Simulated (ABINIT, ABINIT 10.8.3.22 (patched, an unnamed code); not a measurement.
# Li2HN (R3m): G0W0 with ABINIT, start to end

How does a plane-wave GW calculation on Li2HN (R3m) run from the first input to the gap?

Program: ABINIT 10.8.3.22 (patched build). Level of theory: PBEsol and many-body steps on it, plane waves. Results are calculated unless marked as measured.

Report form: the programs' logs are mostly left out.

## (1) Starting point

Symmetry: R3m, No. 160, trigonal system. The conventional cell has a = 3.603 Å, b = 3.603 Å, c = 9.097 Å, α = 90.00°, β = 90.00°, γ = 120.00°. Li has 1 H at 1.76 Å and 3 N at 2.09 Å nearest. Nearest to Li lie 4 N at 2.07 to 2.29 Å and 3 H at 2.08 Å. Nearest to H lie 1 N at 1.03 Å and 4 Li at 1.76 to 2.08 Å. Nearest to N lie 1 H at 1.03 Å and 7 Li at 2.07 to 2.29 Å. Farther neighbours and most contacts between anions are not listed.

Coordinates:

```cif
data_structure
_symmetry_space_group_name_H-M 'R3m:H'
_symmetry_Int_Tables_number 160
_cell_length_a 3.6031
_cell_length_b 3.6031
_cell_length_c 9.0970
_cell_angle_alpha 90.000
_cell_angle_beta 90.000
_cell_angle_gamma 120.000
_cell_volume 102.28
loop_
_atom_site_label
_atom_site_type_symbol
_atom_site_symmetry_multiplicity
_atom_site_Wyckoff_symbol
_atom_site_fract_x
_atom_site_fract_y
_atom_site_fract_z
_atom_site_occupancy
Li1 Li 3 a 0.66667 0.33333 0.05112 1
Li2 Li 3 a 0.00000 0.00000 0.25275 1
H1 H 3 a 0.66667 0.33333 0.24482 1
N1 N 3 a 0.00000 0.00000 0.02497 1
```

The cell and positions are those that the Materials Project relaxed with its own functionals (PBE, PBE+U or r2SCAN), kept fixed.

## (2) Ground state

This step: ABINIT 10.8.3.22 (patched build); DFT, PBEsol, plane waves, norm-conserving pseudopotentials.

The ground-state density comes first.

Contents of run.abi:

```
acell 3*1.0 Angstrom
rprim 
  1.801550854310 1.040125870694 3.032341226900
  -1.801550854310 1.040125870694 3.032341226900
  0.000000000000 -2.080251741389 3.032341226900
ntypat 3
znucl 3 1 7
natom 4
typat 1 1 2 3
xred 
  0.282210000000 0.282210000000 0.282210000000
  0.747246000000 0.747246000000 0.747246000000
  0.088517000000 0.088517000000 0.088517000000
  0.975026000000 0.975026000000 0.975026000000
pp_dirpath "pseudos"
pseudos "Li.upf, H.upf, N.upf"
ecut 36
ngkpt 8 8 8
nshiftk 1
shiftk 0 0 0
kptopt 1
chksymbreak 0
nband 12
occopt 1
tolvrs 1e-10
nstep 60
prtwf 0
optforces 0
optstress 0
indata_prefix "in"
outdata_prefix "out"
tmpdata_prefix "tmp"
```

Run with:

```
$ abinit run.abi > log
```

Wall time 59 s (1 MPI rank of Arm Neoverse V1, shared host); peak memory 0.1 GiB.

Numbers from this step:

| Quantity | Value |
| --- | --- |
| total energy | -688.0610 eV |
| gap | 2.408 eV |
| k of the valence top | 0, 0, 0 |
| k of the conduction bottom | 0, 0, 0 |
| least direct gap | 2.408 eV |

The gap is direct, at Γ.

## (3) Bands along the symmetry lines

Levels along a band path, at the cheap level, show where the edges lie and whether the meshes to come will hold them.

Contents of run.abi:

```
acell 3*1.0 Angstrom
rprim 
  1.801550854310 1.040125870694 3.032341226900
  -1.801550854310 1.040125870694 3.032341226900
  0.000000000000 -2.080251741389 3.032341226900
ntypat 3
znucl 3 1 7
natom 4
typat 1 1 2 3
xred 
  0.282210000000 0.282210000000 0.282210000000
  0.747246000000 0.747246000000 0.747246000000
  0.088517000000 0.088517000000 0.088517000000
  0.975026000000 0.975026000000 0.975026000000
pp_dirpath "pseudos"
pseudos "Li.upf, H.upf, N.upf"
ecut 36
iscf -2
irdden 1
kptopt 0
nkpt 59
kpt 
  0.00000000 0.00000000 0.00000000
  -0.06250000 -0.06250000 -0.06250000
  -0.12500000 -0.12500000 -0.12500000
  -0.18750000 -0.18750000 -0.18750000
  -0.25000000 -0.25000000 -0.25000000
  -0.31250000 -0.31250000 -0.31250000
  -0.37500000 -0.37500000 -0.37500000
  -0.43750000 -0.43750000 -0.43750000
  -0.50000000 -0.50000000 -0.50000000
  -0.50000000 -0.46813804 -0.53186197
  -0.50000000 -0.43627607 -0.56372393
  -0.50000000 -0.40441410 -0.59558590
  -0.50000000 -0.37255214 -0.62744786
  -0.50000000 -0.34069017 -0.65930983
  -0.50000000 -0.30882821 -0.69117179
  -0.50000000 -0.27696624 -0.72303376
  -0.50000000 -0.24510428 -0.75489572
  -0.24510428 0.24510428 -0.50000000
  -0.21446624 0.21446624 -0.50000000
  -0.18382821 0.18382821 -0.50000000
  -0.15319018 0.15319018 -0.50000000
  -0.12255214 0.12255214 -0.50000000
  -0.09191410 0.09191410 -0.50000000
  -0.06127607 0.06127607 -0.50000000
  -0.03063804 0.03063804 -0.50000000
  0.00000000 0.00000000 -0.50000000
  0.00000000 0.00000000 -0.43750000
  0.00000000 0.00000000 -0.37500000
  0.00000000 0.00000000 -0.31250000
  0.00000000 0.00000000 -0.25000000
  0.00000000 0.00000000 -0.18750000
  0.00000000 0.00000000 -0.12500000
  0.00000000 0.00000000 -0.06250000
  0.00000000 0.00000000 0.00000000
  0.00000000 0.04656902 -0.04656902
  0.00000000 0.09313803 -0.09313803
  0.00000000 0.13970705 -0.13970705
  0.00000000 0.18627607 -0.18627607
  0.00000000 0.23284509 -0.23284509
  0.00000000 0.27941410 -0.27941410
  0.00000000 0.32598312 -0.32598312
  0.00000000 0.37255214 -0.37255214
  -0.37255214 0.00000000 -0.62744786
  -0.38848312 0.00000000 -0.61151688
  -0.40441410 0.00000000 -0.59558589
  -0.42034509 0.00000000 -0.57965491
  -0.43627607 0.00000000 -0.56372393
  -0.45220705 0.00000000 -0.54779295
  -0.46813804 0.00000000 -0.53186197
  -0.48406902 0.00000000 -0.51593098
  -0.50000000 0.00000000 -0.50000000
  -0.43750000 0.00000000 -0.43750000
  -0.37500000 0.00000000 -0.37500000
  -0.31250000 0.00000000 -0.31250000
  -0.25000000 0.00000000 -0.25000000
  -0.18750000 0.00000000 -0.18750000
  -0.12500000 0.00000000 -0.12500000
  -0.06250000 0.00000000 -0.06250000
  0.00000000 0.00000000 0.00000000
istwfk *1
nband 13
nbdbuf 2
tolwfr 1e-08
nstep 40
prtwf 0
prtvol 0
indata_prefix "in"
outdata_prefix "out"
tmpdata_prefix "tmp"
```

Run with:

```
$ abinit run.abi > log
```

The job ended after 20 s (1 MPI rank; peak memory 0.08 GiB).

Numbers from this step:

```
gap                        : 2.408 eV
k of the valence top       : 0, 0, 0
k of the conduction bottom : 0, 0, 0
least direct gap           : 2.408 eV
```

The gap is 2.408 eV, as in the run before at this level.

Electronic bands along the path, in eV, zero at the top of the highest filled band; v1 is the highest filled band, c1 the lowest empty one:

| point | v4 | v3 | v2 | v1 | c1 | c2 | c3 | c4 |
| --- | --- | --- | --- | --- | --- | --- | --- | --- |
| Γ | -14.12 | -3.33 | 0.00 | 0.00 | 2.41 | 6.78 | 8.43 | 8.43 |
| halfway | -13.92 | -4.77 | -0.23 | -0.23 | 3.91 | 7.25 | 8.80 | 8.80 |
| T | -13.68 | -5.90 | -0.43 | -0.43 | 5.62 | 7.23 | 8.48 | 8.48 |
| halfway | -13.68 | -5.57 | -1.08 | -0.86 | 4.99 | 7.53 | 8.76 | 9.53 |
| H2 | -13.70 | -4.77 | -1.92 | -1.48 | 4.54 | 6.78 | 9.43 | 10.14 |
| jump to H0 | -13.70 | -4.77 | -1.92 | -1.48 | 4.54 | 6.78 | 9.43 | 10.14 |
| halfway | -13.78 | -4.24 | -2.33 | -1.07 | 4.82 | 6.08 | 9.33 | 9.97 |
| L | -13.83 | -4.23 | -2.23 | -0.53 | 4.68 | 6.94 | 8.20 | 8.45 |
| halfway | -13.98 | -3.73 | -1.42 | -0.28 | 3.66 | 6.96 | 8.65 | 8.85 |
| Γ | -14.12 | -3.33 | 0.00 | 0.00 | 2.41 | 6.78 | 8.43 | 8.43 |
| halfway | -13.94 | -3.69 | -1.83 | -0.65 | 4.17 | 6.44 | 8.68 | 9.64 |
| S0 | -13.73 | -4.49 | -2.15 | -1.35 | 3.88 | 7.26 | 9.85 | 10.29 |
| jump to S2 | -13.73 | -4.49 | -2.15 | -1.35 | 3.88 | 7.26 | 9.85 | 10.29 |
| halfway | -13.71 | -4.67 | -1.78 | -1.44 | 3.12 | 7.70 | 9.98 | 10.41 |
| F | -13.71 | -4.73 | -1.61 | -1.43 | 2.77 | 7.70 | 10.20 | 10.58 |
| halfway | -13.92 | -4.13 | -1.05 | -0.79 | 3.56 | 7.05 | 9.06 | 9.40 |
| Γ | -14.12 | -3.33 | 0.00 | 0.00 | 2.41 | 6.78 | 8.43 | 8.43 |

## (4) Empty states on the mesh, 4×4×4 mesh, 33 bands

The sums over transitions need many empty states on a uniform mesh; this step solves for them.

Contents of run.abi:

```
acell 3*1.0 Angstrom
rprim 
  1.801550854310 1.040125870694 3.032341226900
  -1.801550854310 1.040125870694 3.032341226900
  0.000000000000 -2.080251741389 3.032341226900
ntypat 3
znucl 3 1 7
natom 4
typat 1 1 2 3
xred 
  0.282210000000 0.282210000000 0.282210000000
  0.747246000000 0.747246000000 0.747246000000
  0.088517000000 0.088517000000 0.088517000000
  0.975026000000 0.975026000000 0.975026000000
pp_dirpath "pseudos"
pseudos "Li.upf, H.upf, N.upf"
ecut 36
ngkpt 4 4 4
nshiftk 1
shiftk 0 0 0
kptopt 1
chksymbreak 0
iscf -2
irdden 1
istwfk *1
nband 33
nbdbuf 4
tolwfr 1e-09
nstep 60
prtvol 0
indata_prefix "in"
outdata_prefix "out"
tmpdata_prefix "tmp"
```

Run with:

```
$ abinit run.abi > log
```

Wall time 15 s (1 MPI rank); peak memory 0.07 GiB.

Numbers from this step:

| Item | Value |
| --- | --- |
| gap | 2.408 eV |
| k of the valence top | 0, 0, 0 |
| k of the conduction bottom | 0, 0, 0 |
| least direct gap | 2.408 eV |
| k points computed | 13 |
| lowest point of the top converged band, above the valence top | 37.80 eV |

On this mesh the gap is 2.408 eV.

## (5) Screening, 4×4×4 mesh, 29 bands, screening to 98 eV

The RPA dielectric matrix is built and inverted for each q.

This step: RPA screening on PBEsol, plane waves, norm-conserving pseudopotentials.

run.abi, as its differences from that of step 4:

```diff
@@ -22,10 +22,11 @@
 chksymbreak 0
-iscf -2
-irdden 1
 istwfk *1
-nband 33
-nbdbuf 4
-tolwfr 1e-09
-nstep 60
-prtvol 0
+occopt 1
+irdwfk 1
+optdriver 3
+nband 29
+ecuteps 3.6
+inclvkb 2
+awtr 1
+symchi 1
 indata_prefix "in"
```

Run with:

```
$ abinit run.abi > log
```

The job ended after 14 s (1 MPI rank; peak memory 0.16 GiB).

This step gave:

```
ε∞ with local fields, on this mesh, along the program's q direction : 3.644
the same without local fields                                       : 4.144
plasma frequency                                                    : 22.03 eV
plane waves in the screening matrix                                 : 65
```

Local fields lower ε∞ by 12 %. On a Γ-centred mesh this coarse the value itself is usually too large, while a short band sum pulls it down.

## (6) Self-energy, 4×4×4 mesh, 29 bands, screening to 98 eV

The self-energy is evaluated for the states that the input lists, and the levels follow from it, in one-shot runs by the linearised quasiparticle equation.

This step: G0W0 on PBEsol, plane waves, norm-conserving pseudopotentials.

run.abi, as its differences from that of step 5:

```diff
@@ -25,8 +25,15 @@
 irdwfk 1
-optdriver 3
+optdriver 4
 nband 29
+gwcalctyp 0
+ecutsigx 36
+symsigma 1
+nkptgw 1
+kptgw 
+  0.0000000000 0.0000000000 0.0000000000
+bdgw 
+  5 8
 ecuteps 3.6
-inclvkb 2
-awtr 1
-symchi 1
+irdscr 1
+ppmodel 1
 indata_prefix "in"
```

Run with:

```
$ abinit run.abi > log
```

It took 2.7 s on 1 MPI rank; peak memory 0.17 GiB.

This step gave:

- G0W0 gap on the points computed: 3.880 eV
- starting gap on the mesh: 2.408 eV
- k of the valence top: 0, 0, 0
- k of the conduction bottom: 0, 0, 0
- Z at the valence top: 0.774
- Z at the conduction bottom: 0.82
- least direct G0W0 gap on the computed points: 3.880 eV

The gap on the mesh goes from 2.41 eV to 3.88 eV, a correction of +1.47 eV.

Limits: finite bands, cutoff and mesh; coarse k mesh. v1 is the top filled band, c1 the lowest empty one. The levels before and after the correction (eV, zero at the valence-band top of each column):

|  | conduction bottom | valence top |
| --- | --- | --- |
| Kohn-Sham | 2.41 | 0.00 |
| G0W0 | 3.88 | 0.00 |

|  | level | energy (eV) |
| --- | --- | --- |
| Kohn-Sham | Γ v2-v1 | 0.000 |
| Kohn-Sham | Γ c1 | 2.408 |
| Kohn-Sham | Γ c2 | 6.784 |
| G0W0 | Γ v2-v1 | 0.000 |
| G0W0 | Γ c1 | 3.880 |
| G0W0 | Γ c2 | 8.618 |

## (7) Where the time went

Times are wall times on 1 MPI rank of Arm Neoverse V1, shared host, good to a factor of about two.

| step | time | share | memory (GiB) |
| --- | --- | --- | --- |
| ground state | 59 s | 53 % | 0.1 |
| bands along the symmetry lines | 20 s | 18 % | 0.08 |
| empty states on the mesh | 15 s | 13 % | 0.07 |
| screening | 14 s | 13 % | 0.16 |
| self-energy | 2.7 s | 2 % | 0.17 |

## (8) Summary of results

| Item | Value |
| --- | --- |
| PBEsol gap | 2.41 eV, direct |
| G0W0 gap on the mesh | 3.88 eV |
| GW settings | 4×4×4 mesh, 29 bands, screening to 98 eV, Godby-Needs plasmon pole |
| known limits | not at the basis limit; coarse k mesh |

What this shows: G0W0 moves the gap on the mesh from 2.41 eV to 3.88 eV (+1.47 eV), with Z of 0.77 and 0.82 at the edges. Local fields lower the RPA ε∞ on this mesh from 4.14 to 3.64; a Γ-centred mesh this coarse tends to raise both, most where the direct gap is narrow, while a short band sum lowers them. Only 1 of the mesh's irreducible points was corrected, so a valley elsewhere could overtake. The dearest step here is «ground state». Bands and cutoff are finite, so the gap is not at the basis limit. The miss can reach some tenths of an eV and take either sign; the mesh is an error of its own. In the G0W0 run levels were corrected at 1 k point alone, so a gap called «on the mesh» is the least over those, and an edge elsewhere would be missed. The 4×4×4 mesh is coarse for this cell, which bears on the long-range parts of exchange and screening.

[Paths, hosts, dates, memory and timing lines, banners, echoed tables and standing remarks are left out of the program output.]

[Logs are printed without paths, hosts, clocks, repeated set-up lines and the standing remarks that a program may print on its own settings, such as how far it seeks lower states.]

[Runs of the session that timed out or met a known fault of the program may be left out.]

[Hosts, paths, dates, database ids (printed as entryN), source tags and the programs' standing remarks are cut or masked in the printed files.]

[G0W0 gaps are taken among the corrected bands and points alone; a level outside them can change the order at an edge.]

[Where the unnamed code stands beside ABINIT at settings called matched, ABINIT's density can come from a denser mesh and the files from another edition; pairs whose starting gaps differed by over 0.03 eV were left out, so agreement reads better than it is.]
